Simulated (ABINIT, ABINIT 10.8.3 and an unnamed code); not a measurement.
**BaTiO3 (P4mm): one GW calculation in two programs**

At matched settings, how closely do two programs agree for BaTiO3 (P4mm)?

Program: ABINIT 10.8.3 and the unnamed code. Level of theory: PBE and many-body steps on it, plane waves. Results are calculated unless marked as measured.

The database entry behind the starting cell differs from later determinations by our own check (c/a about 0.6 % short), so it need not match the best structure at ambient conditions.

**1. The starting structure**

The structure is tetragonal, space group P4mm (No. 99). The conventional cell has a = 4.000 Å, b = 4.000 Å, c = 4.018 Å, α = 90.00°, β = 90.00°, γ = 90.00°. Ba has 12 O at 2.79 to 2.88 Å nearest. Ti has 6 O at 1.89 to 2.13 Å nearest. O has 2 Ti at 1.89 to 2.13 Å and 4 Ba at 2.83 Å nearest. O has 2 Ti at 2.00 Å and 4 Ba at 2.79 to 2.88 Å nearest. Farther neighbours and most contacts between anions are not listed.

As a file:

```cif
data_structure
_symmetry_space_group_name_H-M 'P 1'
_symmetry_Int_Tables_number 1
_cell_length_a 3.9998
_cell_length_b 3.9998
_cell_length_c 4.0180
_cell_angle_alpha 90.000
_cell_angle_beta 90.000
_cell_angle_gamma 90.000
_cell_volume 64.28
loop_
_atom_site_label
_atom_site_type_symbol
_atom_site_fract_x
_atom_site_fract_y
_atom_site_fract_z
_atom_site_occupancy
Ba1 Ba 0.00000 0.00000 0.00000 1
Ti2 Ti 0.50000 0.50000 0.49000 1
O3 O 0.50000 0.50000 0.01900 1
O4 O 0.50000 0.00000 0.51700 1
O5 O 0.00000 0.50000 0.51700 1
```

The cell and positions come from the Crystallography Open Database and are kept as given unless a step says otherwise. Spin-orbit coupling is left out unless a step names it.

**2. Empty states on the mesh, 4×4×4 mesh, 269 bands**

This step: ABINIT 10.8.3; DFT, PBE, plane waves, norm-conserving pseudopotentials.

The sums over transitions need many empty states on a uniform mesh; this step solves for them.

File run.abi:

```
acell 3*1.0 Angstrom
rprim 
  3.999800000000 0.000000000000 0.000000000000
  0.000000000000 3.999800000000 0.000000000000
  0.000000000000 0.000000000000 4.018000000000
ntypat 3
znucl 56 22 8
natom 5
typat 1 2 3 3 3
xred 
  0.000000000000 0.000000000000 0.000000000000
  0.500000000000 0.500000000000 0.490000000000
  0.500000000000 0.500000000000 0.019000000000
  0.500000000000 0.000000000000 0.517000000000
  0.000000000000 0.500000000000 0.517000000000
pp_dirpath "pseudos"
pseudos "Ba.upf, Ti.upf, O.upf"
ecut 38
ngkpt 4 4 4
nshiftk 1
shiftk 0 0 0
kptopt 1
chksymbreak 0
irdden 1
istwfk *1
nband 269
prtvol 0
optdriver 6
gwr_task "HDIAGO"
paral_kgb 0
occopt 1
indata_prefix "in"
outdata_prefix "out"
tmpdata_prefix "tmp"
```

Command:

```bash
> OMP_NUM_THREADS=1 mpirun -n 4 abinit run.abi > log
```

Log:

```text
.Version 10.8.3 of ABINIT. v10.8.2 released Aug 2026.

 Symmetries : space group P4 m m (# 99); Bravais tP (primitive tetrag.)
[... echo of the input left out ...]
== DATASET  1 ==================================================================
-   mpi_nproc: 4, omp_nthreads: 1 (-1 if OMP is not activated)

--- !DatasetInfo
iteration_state: {dtset: 1, }
dimensions: {natom: 5, nkpt: 18, mband: 269, nsppol: 1, nspinor: 1, nspden: 1, mpw: 4929, }
cutoff_energies: {ecut:  38.0, pawecutdg:  -1.0, }
[...]
Indirect band gap semiconductor
 Fundamental gap:     1.826 (eV)
   VBM:     6.633 (eV) at k: [ 5.0000E-01,  5.0000E-01,  5.0000E-01]
   CBM:     8.459 (eV) at k: [ 0.0000E+00,  0.0000E+00,  0.0000E+00]
 Direct gap:         2.106 (eV) at k: [ 0.0000E+00,  0.0000E+00,  0.0000E+00]

== END DATASET(S) ==============================================================
================================================================================

 -outvars: echo values of variables after computation  --------
           etotal      0.0000000000E+00
            nband         269
             nkpt          18
          spgroup          99
 [... the other variables as echoed above ...]

 Calculation completed.
```

The job ended after 5.1 min (4 MPI ranks of Arm Neoverse V2, shared host; peak memory 5.3 GiB; 21 min of CPU time).

Numbers from this step:

| Item | Value |
| --- | --- |
| gap | 1.826 eV |
| k of the valence top | 0.5, 0.5, 0.5 |
| k of the conduction bottom | 0, 0, 0 |
| least direct gap | 2.106 eV |
| k points computed | 18 |
| lowest point of the top converged band, above the valence top | 125.6117 eV |

On this mesh the gap is 1.826 eV.

The density comes from a self-consistent run that is not shown.

**3. Screening, 4×4×4 mesh, 118 bands, screening to 141.5 eV**

The RPA dielectric matrix is built and inverted for each q.

This step: RPA screening on PBE, plane waves, norm-conserving pseudopotentials.

Edit run.abi of step 2 so:

```diff
@@ -23,10 +23,11 @@
 chksymbreak 0
-irdden 1
 istwfk *1
-nband 269
-prtvol 0
-optdriver 6
-gwr_task "HDIAGO"
-paral_kgb 0
 occopt 1
+irdwfk 1
+optdriver 3
+nband 118
+ecuteps 5.2
+inclvkb 2
+awtr 1
+symchi 1
 indata_prefix "in"
```

Log:

```text
.Version 10.8.3 of ABINIT. v10.8.2 released Aug 2026.

 Symmetries : space group P4 m m (# 99); Bravais tP (primitive tetrag.)
[... echo of the input left out ...]
== DATASET  1 ==================================================================
-   mpi_nproc: 4, omp_nthreads: 1 (-1 if OMP is not activated)

--- !DatasetInfo
iteration_state: {dtset: 1, }
dimensions: {natom: 5, nkpt: 18, mband: 118, nsppol: 1, nspinor: 1, nspden: 1, mpw: 4929, }
cutoff_energies: {ecut:  38.0, pawecutdg:  -1.0, }
electrons: {nelect:   4.00000000E+01, charge:   0.00000000E+00, occopt:   1.00000000E+00, tsmear:   1.00000000E-02, }

 SCREENING: Calculation of the susceptibility and dielectric matrices

 Based on a program developped by R.W. Godby, V. Olevano, G. Onida, and L. Reining.
 Incorporated in ABINIT by V. Olevano, G.-M. Rignanese, and M. Torrent.
.Using double precision arithmetic ; gwpc =  8

[... cell and pseudopotentials left out ...]
--------------------------------------------------------------------------------

 ==== K-mesh for the wavefunctions ====
 Number of points in the irreducible wedge :    18
[... list of points left out ...]
 Together with  8 symmetry operations and time-reversal symmetry
 yields    64 points in the full Brillouin Zone.

 ==== Q-mesh for the screening function ====
 Number of points in the irreducible wedge :    18
[... list of points left out ...]
 Together with  8 symmetry operations and time-reversal symmetry
 yields    64 points in the full Brillouin Zone.

 setmesh: FFT mesh size selected  =    30x   30x   30
          total number of points  =        27000

 vcoul_init : cutoff-mode = AUXILIARY_FUNCTION
 q-points for optical limit:   1
     1)      0.000010    0.000020    0.000030

- screening: taking advantage of time-reversal symmetry
- Maximum band index for partially occupied states nbvw = 20
- Remaining bands to be divided among processors   nbcw = 98
- Number of bands treated by each node ~24

 Number of electrons calculated from density =   40.0000; Expected =   40.0000
 average of density, n =  0.092210
 r_s =    1.3731
 omega_plasma =   29.2917 [eV]

 calculating chi0 at frequencies [eV] :
  1    0.000000E+00    0.000000E+00
  2    0.000000E+00    2.929166E+01

--------------------------------------------------------------------------------
  q-point number  1        q = ( 0.000000, 0.000000, 0.000000) [r.l.u.]
--------------------------------------------------------------------------------
[... chi0 elements left out ...]
 For q-point:  0.000010 0.000020 0.000030
  dielectric constant =   6.1760
  dielectric constant without local fields =   6.7373

  Average fulfillment of the sum rule on Im[epsilon] for q-point    1 :     63.52  [%]
[... wings left out ...]
  q-point number  2        q = ( 0.250000, 0.000000, 0.000000) [r.l.u.]
--------------------------------------------------------------------------------
[... chi0 elements left out ...]
  Average fulfillment of the sum rule on Im[epsilon] for q-point    2 :     75.76  [%]

 [... 16 further q-points ...]
```

It took 2.4 min on 4 MPI ranks; peak memory 1.9 GiB.

This step gave:

- ε∞ with local fields, on this mesh, along the program's q direction: 6.176
- the same without local fields: 6.737
- plasma frequency: 29.29 eV
- plane waves in the screening matrix: 251

Local fields lower ε∞ by 8 %. On a Γ-centred mesh this coarse the value itself is usually too large, while a short band sum pulls it down.

**4. ABINIT, norm-conserving, Godby-Needs plasmon pole**

The self-energy is evaluated for the states that the input lists, and the levels follow from it, in one-shot runs by the linearised quasiparticle equation.

This step: G0W0 on PBE, plane waves, norm-conserving pseudopotentials.

Edit run.abi of step 3 so:

```diff
@@ -26,8 +26,17 @@
 irdwfk 1
-optdriver 3
+optdriver 4
 nband 118
+gwcalctyp 0
+ecutsigx 38
+symsigma 1
+nkptgw 2
+kptgw 
+  0.5000000000 0.5000000000 0.5000000000
+  0.0000000000 0.0000000000 0.0000000000
+bdgw 
+  18 23
+  19 23
 ecuteps 5.2
-inclvkb 2
-awtr 1
-symchi 1
+irdscr 1
+ppmodel 1
 indata_prefix "in"
```

Log:

```text
.Version 10.8.3 of ABINIT. v10.8.2 released Aug 2026.

 Symmetries : space group P4 m m (# 99); Bravais tP (primitive tetrag.)
[... echo of the input left out ...]
== DATASET  1 ==================================================================
-   mpi_nproc: 4, omp_nthreads: 1 (-1 if OMP is not activated)

--- !DatasetInfo
iteration_state: {dtset: 1, }
dimensions: {natom: 5, nkpt: 18, mband: 118, nsppol: 1, nspinor: 1, nspden: 1, mpw: 4929, }
cutoff_energies: {ecut:  38.0, pawecutdg:  -1.0, }
electrons: {nelect:   4.00000000E+01, charge:   0.00000000E+00, occopt:   1.00000000E+00, tsmear:   1.00000000E-02, }

 SIGMA: Calculation of the GW corrections

 Based on a program developped by R.W. Godby, V. Olevano, G. Onida, and L. Reining.
 Incorporated in ABINIT by V. Olevano, G.-M. Rignanese, and M. Torrent.
.Using double precision arithmetic ; gwpc =  8

[... cell and pseudopotentials left out ...]
--------------------------------------------------------------------------------

 ==== K-mesh for the wavefunctions ====
 Number of points in the irreducible wedge :    18
[... list of points left out ...]
 Together with  8 symmetry operations and time-reversal symmetry
 yields    64 points in the full Brillouin Zone.

 ==== Q-mesh for screening function ====
 Number of points in the irreducible wedge :    18
[... list of points left out ...]
 Together with  8 symmetry operations and time-reversal symmetry
 yields    64 points in the full Brillouin Zone.

 vcoul_init : cutoff-mode = AUXILIARY_FUNCTION
 q-points for optical limit:   1
     1)      0.000010    0.000020    0.000030
 setmesh: FFT mesh size selected  =    45x   45x   45
          total number of points  =        91125

 Number of electrons calculated from density =   40.0000; Expected =   40.0000
 average of density, n =  0.092210
 r_s =    1.3731
 omega_plasma =   29.2917 [eV]

 === KS Band Gaps ===
  >>>> For spin  1
   Minimum direct gap =   2.1061 [eV], located at k-point      :   0.0000  0.0000  0.0000
   Fundamental gap    =   1.8259 [eV], Top of valence bands at :   0.5000  0.5000  0.5000
                                       Bottom of conduction at :   0.0000  0.0000  0.0000
 SIGMA fundamental parameters:
 PLASMON POLE MODEL  1
 number of plane-waves for SigmaX                 4929
 number of plane-waves for SigmaC and W            251
 number of plane-waves for wavefunctions          4929
 number of bands                                   118
 number of independent spin polarizations            1
 number of spinorial components                      1
 number of k-points in IBZ                          18
 number of q-points in IBZ                          18
 number of symmetry operations                       8
 number of k-points in BZ                           64
 number of q-points in BZ                           64
 number of frequencies for dSigma/dE                 9
 frequency step for dSigma/dE [eV]                0.25
 number of omega for Sigma on real axis              0
 max omega for Sigma on real axis  [eV]           0.00
 zcut for avoiding poles [eV]                     0.10

 EPSILON^-1 parameters (SCR file):
 dimension of the eps^-1 matrix on file            251
 dimension of the eps^-1 matrix used               251
 number of plane-waves for wavefunctions          4929
 number of bands                                   118
 number of q-points in IBZ                          18
 number of frequencies                               2
 number of real frequencies                          1
 number of imag frequencies                          1

 matrix elements of self-energy operator (all in [eV])

 Perturbative Calculation

--- !SelfEnergy_ee
iteration_state: {dtset: 1, }
kpoint     : [   0.500,    0.500,    0.500, ]
spin       : 1
KS_gap     :    4.212
QP_gap     :    6.002
Delta_QP_KS:    1.791
data: !SigmaeeData |
     Band     E0 <VxcDFT>   SigX SigC(E0)      Z dSigC/dE  Sig(E)    E-E0       E
       18   6.549 -19.970 -25.000   5.100   0.763  -0.310 -19.916   0.053   6.602
       19   6.549 -19.970 -25.000   5.100   0.763  -0.310 -19.916   0.053   6.602
       20   6.633 -19.991 -25.032   5.132   0.762  -0.312 -19.922   0.069   6.702
       21  10.844 -21.880 -13.200  -6.166   0.740  -0.351 -20.020   1.860  12.705
       22  10.844 -21.880 -13.200  -6.166   0.740  -0.351 -20.020   1.860  12.705
       23  10.845 -21.881 -13.129  -6.250   0.734  -0.362 -20.044   1.837  12.683

--- !SelfEnergy_ee
iteration_state: {dtset: 1, }
kpoint     : [   0.000,    0.000,    0.000, ]
spin       : 1
KS_gap     :    2.106
QP_gap     :    3.573
Delta_QP_KS:    1.467
data: !SigmaeeData |
     Band     E0 <VxcDFT>   SigX SigC(E0)      Z dSigC/dE  Sig(E)    E-E0       E
       19   6.353 -20.076 -24.606   4.611   0.769  -0.301 -20.014   0.062   6.415
       20   6.353 -20.076 -24.606   4.611   0.769  -0.301 -20.014   0.062   6.415
       21   8.459 -18.809 -11.399  -5.444   0.778  -0.286 -17.280   1.529   9.988
       22   8.671 -19.000 -11.886  -5.132   0.777  -0.287 -17.461   1.539  10.209
       23   8.671 -19.000 -11.886  -5.132   0.777  -0.287 -17.461   1.539  10.209

== END DATASET(S) ==============================================================
================================================================================

 -outvars: echo values of variables after computation  --------
           etotal      0.0000000000E+00
            nband         118
             nkpt          18
          spgroup          99
 [... the other variables as echoed above ...]

 Calculation completed.
```

Wall time 19 s (4 MPI ranks); peak memory 1.6 GiB; 75 s of CPU time.

Numbers from this step:

```yaml
g0w0_gap_on_the_points_computed: 3.286 eV
starting_gap_on_the_mesh: 1.826 eV
k_of_the_valence_top: 0.5, 0.5, 0.5
k_of_the_conduction_bottom: 0, 0, 0
z_at_the_valence_top: 0.762
z_at_the_conduction_bottom: 0.778
least_direct_g0w0_gap_on_the_computed_points: 3.573 eV
```

The gap on the mesh goes from 1.83 eV to 3.29 eV, a correction of +1.46 eV.

**5. Screening, 4×4×4 mesh, 118 bands, screening to 141.5 eV**

This step: RPA screening on PBE, plane waves, norm-conserving pseudopotentials.

Edit run.abi of step 4 so:

```diff
@@ -26,17 +26,14 @@
 irdwfk 1
-optdriver 4
+optdriver 3
 nband 118
-gwcalctyp 0
-ecutsigx 38
-symsigma 1
-nkptgw 2
-kptgw 
-  0.5000000000 0.5000000000 0.5000000000
-  0.0000000000 0.0000000000 0.0000000000
-bdgw 
-  18 23
-  19 23
 ecuteps 5.2
-irdscr 1
-ppmodel 1
+inclvkb 2
+awtr 1
+symchi 1
+gwcalctyp 2
+nfreqre 16
+freqremax 40 eV
+nfreqim 8
+spmeth 1
+nomegasf 120
 indata_prefix "in"
```

Log:

```text
.Version 10.8.3 of ABINIT. v10.8.2 released Aug 2026.

 Symmetries : space group P4 m m (# 99); Bravais tP (primitive tetrag.)
[... echo of the input left out ...]
== DATASET  1 ==================================================================
-   mpi_nproc: 4, omp_nthreads: 1 (-1 if OMP is not activated)

--- !DatasetInfo
iteration_state: {dtset: 1, }
dimensions: {natom: 5, nkpt: 18, mband: 118, nsppol: 1, nspinor: 1, nspden: 1, mpw: 4929, }
cutoff_energies: {ecut:  38.0, pawecutdg:  -1.0, }
electrons: {nelect:   4.00000000E+01, charge:   0.00000000E+00, occopt:   1.00000000E+00, tsmear:   1.00000000E-02, }

 SCREENING: Calculation of the susceptibility and dielectric matrices

 Based on a program developped by R.W. Godby, V. Olevano, G. Onida, and L. Reining.
 Incorporated in ABINIT by V. Olevano, G.-M. Rignanese, and M. Torrent.
.Using double precision arithmetic ; gwpc =  8

[... cell and pseudopotentials left out ...]
--------------------------------------------------------------------------------

 ==== K-mesh for the wavefunctions ====
 Number of points in the irreducible wedge :    18
[... list of points left out ...]
 Together with  8 symmetry operations and time-reversal symmetry
 yields    64 points in the full Brillouin Zone.

 ==== Q-mesh for the screening function ====
 Number of points in the irreducible wedge :    18
[... list of points left out ...]
 Together with  8 symmetry operations and time-reversal symmetry
 yields    64 points in the full Brillouin Zone.

 setmesh: FFT mesh size selected  =    30x   30x   30
          total number of points  =        27000

 vcoul_init : cutoff-mode = AUXILIARY_FUNCTION
 q-points for optical limit:   1
     1)      0.000010    0.000020    0.000030

- screening: taking advantage of time-reversal symmetry
- Maximum band index for partially occupied states nbvw = 20
- Remaining bands to be divided among processors   nbcw = 98
- Number of bands treated by each node ~24

 Number of electrons calculated from density =   40.0000; Expected =   40.0000
 average of density, n =  0.092210
 r_s =    1.3731
 omega_plasma =   29.2917 [eV]

 calculating chi0 at frequencies [eV] :
  1    0.000000E+00    0.000000E+00
  2    2.666667E+00    0.000000E+00
  3    5.333333E+00    0.000000E+00
[...]
23    0.000000E+00    7.460077E+01
 24    0.000000E+00    1.050387E+02

--------------------------------------------------------------------------------
  q-point number  1        q = ( 0.000000, 0.000000, 0.000000) [r.l.u.]
--------------------------------------------------------------------------------
[... chi0 elements left out ...]
  [... further frequencies ...]

 No. of calculated frequencies >  15, stop printing
 For q-point:  0.000010 0.000020 0.000030
  dielectric constant =   6.2648
  dielectric constant without local fields =   6.8376

  Average fulfillment of the sum rule on Im[epsilon] for q-point    1 :     63.52  [%]
[... wings left out ...]
  q-point number  2        q = ( 0.250000, 0.000000, 0.000000) [r.l.u.]
--------------------------------------------------------------------------------
[... chi0 elements left out ...]
  [... further frequencies ...]

 No. of calculated frequencies >  15, stop printing
  Average fulfillment of the sum rule on Im[epsilon] for q-point    2 :     75.76  [%]

 [... 16 further q-points ...]
```

The job ended after 3.8 min (4 MPI ranks; peak memory 2.3 GiB; 15 min of CPU time).

This step gave:

```
ε∞ with local fields, on this mesh, along the program's q direction : 6.265
the same without local fields                                       : 6.838
plasma frequency                                                    : 29.29 eV
plane waves in the screening matrix                                 : 251
```

(Part 1 of 2 ends here.)

[Paths, hosts, dates, memory and timing lines, banners, echoed tables and standing remarks are left out of the program output.]

[Logs are printed without paths, hosts, clocks, repeated set-up lines and the standing remarks that a program may print on its own settings, such as how far it seeks lower states.]

[Runs of the session that timed out or met a known fault of the program may be left out.]

[Hosts, paths, dates, database ids (printed as entryN), source tags and the programs' standing remarks are cut or masked in the printed files.]

[G0W0 gaps are taken among the corrected bands and points alone; a level outside them can change the order at an edge.]

[Where the unnamed code stands beside ABINIT at settings called matched, ABINIT's density can come from a denser mesh and the files from another edition; pairs whose starting gaps differed by over 0.03 eV were left out, so agreement reads better than it is.]
